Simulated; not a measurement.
**Mg_i (4-fold void) (+2) in a 72-atom cell of MgH2 (P4_2/mnm)**

Aim: the structure, spin and electronic states of Mg_i (4-fold void) in MgH2 (P4_2/mnm) with charge +2. The model is a cell of 72 host atoms with 1 Mg put in.

Program: an electronic-structure code. Level of theory: plane-wave PAW DFT, PBEsol and r2SCAN; relaxation and single points of a defect supercell at fixed charge in a uniform background. Results are calculated unless marked as measured.

### Step 1. The starting structure

The cell holds 73 atoms: 25 Mg and 48 H. Cell: a = 8.954 Å, b = 8.954 Å, c = 9.023 Å, α = 90.0°, β = 90.0°, γ = 90.0°. It derives from MgH2 (space group P4_2/mnm). Nearest the centre at fractional (0.250, 0.000, 0.750): Mg73 at 0.00 Å, H33 at 1.79 Å, H36 at 1.79 Å, H16 at 1.79 Å, H17 at 1.79 Å, Mg14 at 2.36 Å, Mg31 at 2.36 Å, Mg50 at 2.36 Å. The cell carries charge +2.

The host's dielectric constants go in as inputs: (4.16, 4.16, 4.21) for the electrons alone, (11.89, 11.89, 8.50) with the ions, from a response run on this crystal (DFPT, PBEsol) at that run's own cell.

The cell's shortest repeat is 9.0 Å.

### Step 2. Geometry, PBEsol

Random displacements of about 0.05 Å break the site symmetry at the start, so that the relaxation can reach a distorted minimum if there is one. Forces are taken at one point at (¼, ¼, ¼). The cell holds 2 electrons fewer than the neutral one, with a uniform background that keeps it neutral on the whole.

Input file qp2.relax/input.yaml:

```yaml
crystal:
  lattice:
    - [8.95437031, 0.0, 0.0]
    - [0.0, 8.95437031, 0.0]
    - [0.0, 0.0, 9.0232221]
  atoms:
    - { symbol: Mg, position: [0.25, 0.25, 0.16666667] }
    - { symbol: Mg, position: [0.0, 0.0, 0.0] }
    - { symbol: H, position: [0.34777188, 0.34777188, 0.0] }
    - { symbol: H, position: [0.40222812, 0.09777188, 0.16666667] }
    - { symbol: H, position: [0.15222812, 0.15222812, 0.0] }
    - { symbol: H, position: [0.09777188, 0.40222812, 0.16666667] }
    - { symbol: Mg, position: [0.25, 0.25, 0.5] }
    - { symbol: Mg, position: [0.0, 0.0, 0.33333333] }
    - { symbol: H, position: [0.34777188, 0.34777188, 0.33333333] }
    - { symbol: H, position: [0.40222812, 0.09777188, 0.5] }
    - { symbol: H, position: [0.15222812, 0.15222812, 0.33333333] }
    - { symbol: H, position: [0.09777188, 0.40222812, 0.5] }
    - { symbol: Mg, position: [0.25, 0.25, 0.83333333] }
    - { symbol: Mg, position: [0.0, 0.0, 0.66666667] }
    - { symbol: H, position: [0.34777188, 0.34777188, 0.66666667] }
    - { symbol: H, position: [0.40222812, 0.09777188, 0.83333333] }
    - { symbol: H, position: [0.15222812, 0.15222812, 0.66666667] }
    - { symbol: H, position: [0.09777188, 0.40222812, 0.83333333] }
    - { symbol: Mg, position: [0.25, 0.75, 0.16666667] }
    - { symbol: Mg, position: [0.0, 0.5, 0.0] }
    - { symbol: H, position: [0.34777188, 0.84777188, 0.0] }
    - { symbol: H, position: [0.40222812, 0.59777188, 0.16666667] }
    - { symbol: H, position: [0.15222812, 0.65222812, 0.0] }
    - { symbol: H, position: [0.09777188, 0.90222812, 0.16666667] }
    - { symbol: Mg, position: [0.25, 0.75, 0.5] }
    - { symbol: Mg, position: [0.0, 0.5, 0.33333333] }
    - { symbol: H, position: [0.34777188, 0.84777188, 0.33333333] }
    - { symbol: H, position: [0.40222812, 0.59777188, 0.5] }
    - { symbol: H, position: [0.15222812, 0.65222812, 0.33333333] }
    - { symbol: H, position: [0.09777188, 0.90222812, 0.5] }
    - { symbol: Mg, position: [0.25, 0.75, 0.83333333] }
    - { symbol: Mg, position: [0.0, 0.5, 0.66666667] }
    - { symbol: H, position: [0.34777188, 0.84777188, 0.66666667] }
    - { symbol: H, position: [0.40222812, 0.59777188, 0.83333333] }
    - { symbol: H, position: [0.15222812, 0.65222812, 0.66666667] }
    - { symbol: H, position: [0.09777188, 0.90222812, 0.83333333] }
    - { symbol: Mg, position: [0.75, 0.25, 0.16666667] }
    - { symbol: Mg, position: [0.5, 0.0, 0.0] }
    - { symbol: H, position: [0.84777188, 0.34777188, 0.0] }
    - { symbol: H, position: [0.90222812, 0.09777188, 0.16666667] }
    - { symbol: H, position: [0.65222812, 0.15222812, 0.0] }
    - { symbol: H, position: [0.59777188, 0.40222812, 0.16666667] }
    - { symbol: Mg, position: [0.75, 0.25, 0.5] }
    - { symbol: Mg, position: [0.5, 0.0, 0.33333333] }
    - { symbol: H, position: [0.84777188, 0.34777188, 0.33333333] }
    - { symbol: H, position: [0.90222812, 0.09777188, 0.5] }
    - { symbol: H, position: [0.65222812, 0.15222812, 0.33333333] }
    - { symbol: H, position: [0.59777188, 0.40222812, 0.5] }
    - { symbol: Mg, position: [0.75, 0.25, 0.83333333] }
    - { symbol: Mg, position: [0.5, 0.0, 0.66666667] }
    - { symbol: H, position: [0.84777188, 0.34777188, 0.66666667] }
    - { symbol: H, position: [0.90222812, 0.09777188, 0.83333333] }
    - { symbol: H, position: [0.65222812, 0.15222812, 0.66666667] }
    - { symbol: H, position: [0.59777188, 0.40222812, 0.83333333] }
    - { symbol: Mg, position: [0.75, 0.75, 0.16666667] }
    - { symbol: Mg, position: [0.5, 0.5, 0.0] }
    - { symbol: H, position: [0.84777188, 0.84777188, 0.0] }
    - { symbol: H, position: [0.90222812, 0.59777188, 0.16666667] }
    - { symbol: H, position: [0.65222812, 0.65222812, 0.0] }
    - { symbol: H, position: [0.59777188, 0.90222812, 0.16666667] }
    - { symbol: Mg, position: [0.75, 0.75, 0.5] }
    - { symbol: Mg, position: [0.5, 0.5, 0.33333333] }
    - { symbol: H, position: [0.84777188, 0.84777188, 0.33333333] }
    - { symbol: H, position: [0.90222812, 0.59777188, 0.5] }
    - { symbol: H, position: [0.65222812, 0.65222812, 0.33333333] }
    - { symbol: H, position: [0.59777188, 0.90222812, 0.5] }
    - { symbol: Mg, position: [0.75, 0.75, 0.83333333] }
    - { symbol: Mg, position: [0.5, 0.5, 0.66666667] }
    - { symbol: H, position: [0.84777188, 0.84777188, 0.66666667] }
    - { symbol: H, position: [0.90222812, 0.59777188, 0.83333333] }
    - { symbol: H, position: [0.65222812, 0.65222812, 0.66666667] }
    - { symbol: H, position: [0.59777188, 0.90222812, 0.83333333] }
    - { symbol: Mg, position: [0.25, 0.0, 0.75] }
  host:
    repeats: [2, 2, 3]
    atoms:
      - { symbol: Mg, position: [0.5, 0.5, 0.5] }
      - { symbol: Mg, position: [0.0, 0.0, 0.0] }
      - { symbol: H, position: [0.69554375, 0.69554375, 0.0] }
      - { symbol: H, position: [0.80445625, 0.19554375, 0.5] }
      - { symbol: H, position: [0.30445625, 0.30445625, 0.0] }
      - { symbol: H, position: [0.19554375, 0.80445625, 0.5] }
total_charge: 2
basis:
  ecutwfc: 420
  xc_grid: 2
hamiltonian:
  xc: pbesol
kpoints:
  mp_grid: { grid: [1, 1, 1], shift: [0.25, 0.25, 0.25] }
scf:
  occupations: { method: fixed }
  max_iter: 60
output:
  forces: true
  charged_corrections:
    epsilon: [4.16, 4.16, 4.21]
    static_epsilon: [11.89, 11.89, 8.5]
    defect_position: [0.25, 0.0, 0.75]
relax:
  f_tol: 0.02
  max_steps: 80
  random_displacement: { amplitude: 0.05, seed: 7798 }
checkpoint:
  write: "../qp2.relax.run"
  compress: false
  write_wavefunctions: true
  write_every: 100000
```

Launch:

```bash
$ dft run input.yaml --threads 4 --pin off --max-ram 7536MiB --backend cpu --events-out ev --progress --plain --runs-dir out
```

Numbers of over 12 decimals in the logs are rounded to 6 here.

Log:

```text
[... repeated set-up lines and file paths are left out, and long positions are rounded to six places ...]
Engine: dft, x86_64-unknown-linux-gnu
Pseudopotentials: kind: paw
Pseudopotential: Mg, paw, valence charge 10, recommended cutoff 420 eV (normal), Mg.paw
Pseudopotential: H, paw, valence charge 1, recommended cutoff 420 eV (normal), H.paw
Functional definition: PBEsol
  exchange = pbesol_x
  correlation = pbesol_c
Crystal: 73 atoms, lattice volume = 723.489 Å³
Basis set: ecut = 420 eV, 14111 PW (Γ), exchange–correlation on 120×120×128 points (8 copies of the dense FFT grid, shifted against one another)
Bands: 221, of which v1, the nominal top of the filled ones, is band 148 counted from 1 (147 counted from 0)
Symmetry: 1 space group operations
k-points: 1
Non-local potential: Mg, projectors of the file, l = 0: 3, l = 1: 2, l = 2: 1
Non-local potential: H, projectors of the file, l = 0: 2, l = 1: 1
PAW form: soft (Blöchl's): semilocal exchange-correlation on the pseudo side does not see the compensation charge
PAW frozen core: Mg, regenerated for the run's functional, and the local potential with it (the file was generated under x = pbe(κ = 0.804, μ = 0.219515), c = pbe(β = 0.066725))
PAW one-centre angular grid: Mg, 110 points (default); XC on 64 Gauss nodes
PAW one-centre angular grid: H, 110 points (default); XC on 64 Gauss nodes
Initial density: superposition of atomic densities (neutral atoms scaled as one to the charged cell's electrons: chi_scale 0, normalization atom), corrected by the library's trained network
Initial wavefunctions: pseudopotential atomic-orbital guess
Functional: x = pbesol(κ = 0.804, μ = 0.123457), c = pbesol(β = 0.046)
SCF iter   1: F=—  HF=-48570.523292 eV  |F-HF|=—  |Δ(HF+E_count)|=         —  Δρ=1.67e-2  dr2=1.61e0  ethr=1.77e-3  ⟨swp⟩=6.0  Hψ=634  notcnv=0  defer=70
preconditioner: auto → Resta (q_TF=auto, 2.351 Å⁻¹)  ε∞=2.6  [insulator: Δε(μ)=2.920 eV  Ē_g=10.540 eV  n_scr=170 (ndim 8)  ℏωp=13.5 eV  f_vac=0.000  ε∞_Penn≈2.6]
SCF iter   2: F=—  HF=-48569.901374 eV  |F-HF|=—  |Δ(HF+E_count)|=   6.22e-1  Δρ=7.43e-3  dr2=3.83e-1  ethr=5.44e-4  ⟨swp⟩=3.0  Hψ=351  notcnv=0  defer=70
SCF iter   3: F=—  HF=-48569.724401 eV  |F-HF|=—  |Δ(HF+E_count)|=   1.77e-1  Δρ=9.98e-4  dr2=8.79e-3  ethr=1.29e-4  ⟨swp⟩=4.0  Hψ=306  notcnv=0  defer=71
SCF iter   4: F=—  HF=-48569.722552 eV  |F-HF|=—  |Δ(HF+E_count)|=   1.85e-3  Δρ=2.50e-4  dr2=3.83e-4  ethr=2.97e-6  ⟨swp⟩=2.0  Hψ=271  notcnv=0  defer=71
SCF iter   5: F=—  HF=-48569.722548 eV  |F-HF|=—  |Δ(HF+E_count)|=   4.73e-6  Δρ=4.36e-5  dr2=1.20e-5  ethr=1.29e-7  ⟨swp⟩=2.0  Hψ=191  notcnv=0  defer=71
SCF iter   6: F=-48569.722550 eV  HF=-48569.722550 eV  |F-HF|=2.46e-7  |Δ(HF+E_count)|=   2.10e-6  Δρ=9.41e-6  dr2=6.97e-7  ethr=3.38e-9  ⟨swp⟩=4.0  Hψ=569  notcnv=0
SCF 1 converged in 6 iterations: F = -48569.722550 eV  dr2 = 6.97e-7
  greatest PAW one-centre occupation: 1.000 electrons in one spin orbital (limit 2), on the Mg atom at site 72 (counted from 0), in its partial waves of l = 1
relax step   1: F+E_penalty+E_count = -48569.72254997 eV  Δ(F+E_penalty+E_count) = +0.000e0 eV  max|allowed force component| = 4.362e0 eV/Å  Δτ_max = 0.0000 Å  (6 SCF iters, dr2 threshold 1.00e-5 eV, accepted)
[... the SCF cycles and remarks between the steps are left out from here to the last step ...]
relax step   2: F+E_penalty+E_count = -48572.68978121 eV  Δ(F+E_penalty+E_count) = -2.967e0 eV  max|allowed force component| = 1.746e0 eV/Å  Δτ_max = 0.1949 Å  (5 SCF iters, dr2 threshold 1.00e-4 eV, accepted)
relax step   3: F+E_penalty+E_count = -48573.68351754 eV  Δ(F+E_penalty+E_count) = -9.937e-1 eV  max|allowed force component| = 4.460e-1 eV/Å  Δτ_max = 0.2000 Å  (5 SCF iters, dr2 threshold 1.00e-4 eV, accepted)
relax step   4: F+E_penalty+E_count = -48573.81543894 eV  Δ(F+E_penalty+E_count) = -1.319e-1 eV  max|allowed force component| = 1.865e-1 eV/Å  Δτ_max = 0.2000 Å  (5 SCF iters, dr2 threshold 1.30e-5 eV, accepted)
relax step   5: F+E_penalty+E_count = -48573.87979003 eV  Δ(F+E_penalty+E_count) = -6.435e-2 eV  max|allowed force component| = 1.589e-1 eV/Å  Δτ_max = 0.2000 Å  (5 SCF iters, dr2 threshold 2.27e-6 eV, accepted)
relax step   6: F+E_penalty+E_count = -48573.94104389 eV  Δ(F+E_penalty+E_count) = -6.125e-2 eV  max|allowed force component| = 5.083e-2 eV/Å  Δτ_max = 0.2000 Å  (5 SCF iters, dr2 threshold 4.41e-6 eV, accepted)
relax step   7: F+E_penalty+E_count = -48573.95618636 eV  Δ(F+E_penalty+E_count) = -1.514e-2 eV  max|allowed force component| = 1.509e-2 eV/Å  Δτ_max = 0.1276 Å  (6 SCF iters, accepted)
relax step   8: F+E_penalty+E_count = -48573.95547468 eV  Δ(F+E_penalty+E_count) = +7.117e-4 eV  max|allowed force component| = 3.002e-2 eV/Å  Δτ_max = 0.0273 Å  (5 SCF iters, rejected (line search))
SCF iter   1: F=—  HF=-48573.957552 eV  |F-HF|=—  |Δ(HF+E_count)|=         —  Δρ=6.97e-4  dr2=3.05e-3  ethr=1.02e-5  ⟨swp⟩=5.0  Hψ=334  notcnv=0  defer=71
SCF iter   2: F=—  HF=-48573.956997 eV  |F-HF|=—  |Δ(HF+E_count)|=   5.55e-4  Δρ=3.74e-4  dr2=8.91e-4  ethr=1.03e-6  ⟨swp⟩=1.0  Hψ=229  notcnv=0  defer=71
SCF iter   3: F=—  HF=-48573.956767 eV  |F-HF|=—  |Δ(HF+E_count)|=   2.29e-4  Δρ=2.19e-5  dr2=3.55e-6  ethr=3.01e-7  ⟨swp⟩=2.0  Hψ=203  notcnv=0  defer=69
SCF iter   4: F=—  HF=-48573.956790 eV  |F-HF|=—  |Δ(HF+E_count)|=   2.22e-5  Δρ=4.55e-6  dr2=1.76e-7  ethr=1.20e-9  ⟨swp⟩=2.0  Hψ=271  notcnv=0  defer=66
SCF iter   5: F=-48573.956790 eV  HF=-48573.956790 eV  |F-HF|=2.47e-10  |Δ(HF+E_count)|=   5.05e-8  Δρ=8.48e-7  dr2=4.80e-9  ethr=3.38e-11  ⟨swp⟩=4.0  Hψ=522  notcnv=0
SCF 9 converged in 5 iterations: F = -48573.956790 eV  dr2 = 4.80e-9
relax step   9: F+E_penalty+E_count = -48573.95678964 eV  Δ(F+E_penalty+E_count) = -6.033e-4 eV  max|allowed force component| = 7.437e-3 eV/Å  Δτ_max = 0.0135 Å  (5 SCF iters, accepted)
NSCF: frozen V_eff on 1 k-points
the band table was solved once a step of the walk had ended and its energy, with any forces and stress, was formed, with the checks that follow a solve (1043 applications of the Hamiltonian). They found nothing against the state; [...]
SCF converged after 5 iterations
Free energy (F): -48573.956790 eV
Harris-Foulkes:  -48573.956790 eV  (|F-HF|=2.47e-10)
Internal energy: -48573.956790 eV  (E = F + TS)
E sigma→0 (E₀):  -48573.956790 eV
Fermi energy:    2.234748 eV
--- Per-component energies (eV) ---
  E_band       = -9241.712095
  E_kinetic    = 2547.891450
  E_local      = -42678.359982  (includes V_loc(G=0)·N_el)
  E_nonlocal   = 2460.153287
  E_hartree    = 15297.557402
  E_xc         = -1137.636617
  E_vxc        = -1478.478732  (∫ρ·V_xc dr)
  E_paw        = -7047.755081  (= ΣΔE_a)
  E_vpaw       = -687.973912  (= ΣTr[D̂ρ^β])
  E_aug_tail   = -0.059219  (compensation charges beyond the density's cutoff)
  E_ewald      = -18017.219587
  E_core_change = 1.471557  (= ΣΔE_core)
  E_smearing   = -0.000000  (= −TS)
  E_closure    = -0.000000  (closes the sum)
  E_deformation_potential = 20.955798  (in the stress; not in F)
  Σ components = -48573.956790   (vs F -48573.956790, Δ=0.00e0)
--- Forces (eV/Å), atoms counted from 1 ---
  atom   1  Mg    -0.00286643    -0.00156368    -0.00019161
  atom   2  Mg     0.00166193    -0.00148717    -0.00005988
  [... 10 atoms left out ...]
  atom  13  Mg    -0.00159234    -0.00118299     0.00546424
  atom  14  Mg     0.00179288     0.00115873    -0.00121054
  [... 1 atom left out ...]
  atom  16  H     -0.00128916    -0.00090924    -0.00326346
  atom  17  H      0.00460814    -0.00052399     0.00331788
  [... 3 atoms left out ...]
  atom  21  H     -0.00174985    -0.00054744    -0.00018075
  [... 9 atoms left out ...]
  atom  31  Mg     0.00039984     0.00062331     0.00533084
  [... 1 atom left out ...]
  atom  33  H     -0.00355600     0.00286328     0.00073121
  [... 2 atoms left out ...]
  atom  36  H     -0.00118998     0.00453856     0.00057693
  [... 13 atoms left out ...]
  atom  50  Mg    -0.00028039    -0.00010090     0.00331682
  [... 22 atoms left out ...]
  atom  73  Mg    -0.00095656    -0.00023103    -0.00003156
  max |Σ_I F_I| component: 1.28e-5 eV/Å
--- Charged-cell corrections in eV (Makov–Payne, q = +2.000 e, ε = [11.890, 11.890, 8.500]) ---
  F (periodic)     = -48573.956790  (uncorrected; the corrections below are reported, never added to it)
  E_corr1          = +0.847023  (monopole, q²α_M/2ε̄L, of the cell on which ε is isotropic)
  F Makov-Payne    = -48573.109767  (F + E_corr1; no measured alignment; for a localised charge, not one spread in a band: unchecked)
  no potential alignment in this run, which stands beside a crystal: run the host's input off dft write-host-input, and read the two finished runs by dft place-levels (neither reads a slab, a wire or a sheet, whose cell leaves a vacuum)
--- Band table (eV) ---
  k-point 0: bands = ["-71.3270", "-71.3259", "-71.1222", "-71.0912", [... 213 left out ...] "13.1469", "13.1880", "13.2192", "13.2903"]
--- Relaxed structure (9 steps of the walk, 8 accepted, 0 SCFs on fresh bases) ---
  F+E_penalty+E_count = -48573.95678964 eV   max|allowed force component| = 7.437e-3 eV/Å
  atoms:
    - { symbol: Mg, position: [0.249158, 0.247594, 0.167958] }
    - { symbol: Mg, position: [0.006352, 0.002335, 0.001741] }
    [... 10 atoms left out ...]
    - { symbol: Mg, position: [0.255713, 0.276639, 0.840887] }
    - { symbol: Mg, position: [-0.054734, 0.019770, 0.667678] }
    [... 1 atom left out ...]
    - { symbol: H, position: [0.393466, 0.087449, 0.809850] }
    - { symbol: H, position: [0.136621, 0.172569, 0.667713] }
    [... 3 atoms left out ...]
    - { symbol: H, position: [0.343098, 0.845800, -0.007738] }
    [... 9 atoms left out ...]
    - { symbol: Mg, position: [0.245470, 0.723709, 0.840715] }
    [... 1 atom left out ...]
    - { symbol: H, position: [0.364417, 0.827622, 0.668191] }
    [... 2 atoms left out ...]
    - { symbol: H, position: [0.107730, 0.912484, 0.809727] }
    [... 13 atoms left out ...]
    - { symbol: Mg, position: [0.555760, -0.019524, 0.667876] }
    [... 22 atoms left out ...]
    - { symbol: Mg, position: [0.250528, 0.000117, 0.668305] }
```

Run time: 19 s. Hardware: 4 threads of Intel Xeon 6975P-C (Granite Rapids), shared host; peak memory 1.2 GiB; 67 s of CPU time.

Relaxation path:

```csv
step,energy less that of the first step (eV),largest force component (eV/Å)
1,0.0000,4.3618
2,-2.9672,1.7463
3,-3.9610,0.4460
4,-4.0929,0.1865
5,-4.1572,0.1589
6,-4.2185,0.0508
7,-4.2336,0.0151
8,-4.2329,0.0300
9,-4.2342,0.0074
```

Relaxation step 8 was tried and not accepted.

The atoms that moved most (Å, from the sites as typed, ahead of the random displacement, the mean shift of all atoms taken out):

```csv
atom,dx,dy,dz,length
Mg73,0.000,0.000,-0.738,0.738
Mg14,-0.495,0.176,0.009,0.525
Mg50,0.495,-0.176,0.010,0.525
H30,0.086,0.099,0.234,0.268
H10,-0.088,-0.097,0.233,0.268
Mg13,0.046,0.237,0.068,0.251
Mg31,-0.045,-0.237,0.066,0.250
H36,0.084,0.091,-0.213,0.247
```

The largest force component ends at 0.0074 eV/Å, within the tolerance of 0.02 eV/Å. The energy fell by 4.23 eV, counted from the randomly displaced start.

Neighbours of Mg73 at the end:

```csv
atom,distance (Å)
H17,1.851
H33,1.851
H36,1.970
H16,1.970
H10,1.971
H30,1.971
Mg50,2.739
Mg14,2.739
```

(Part 1 of 2 ends here.)

[Logs are printed without paths, hosts, clocks, repeated set-up lines and the standing remarks that a program may print on its own settings, such as how far it seeks lower states.]

[Hosts, paths, dates, database ids (printed as entryN), source tags and the programs' standing remarks are cut or masked in the printed files.]

[A defect's name tells the site on which it was built; relaxed atoms can leave that site.]

[For some hosts the program warned that the k-mesh of the response run may be too coarse for force constants and the static dielectric constant; such warnings are not shown here.]
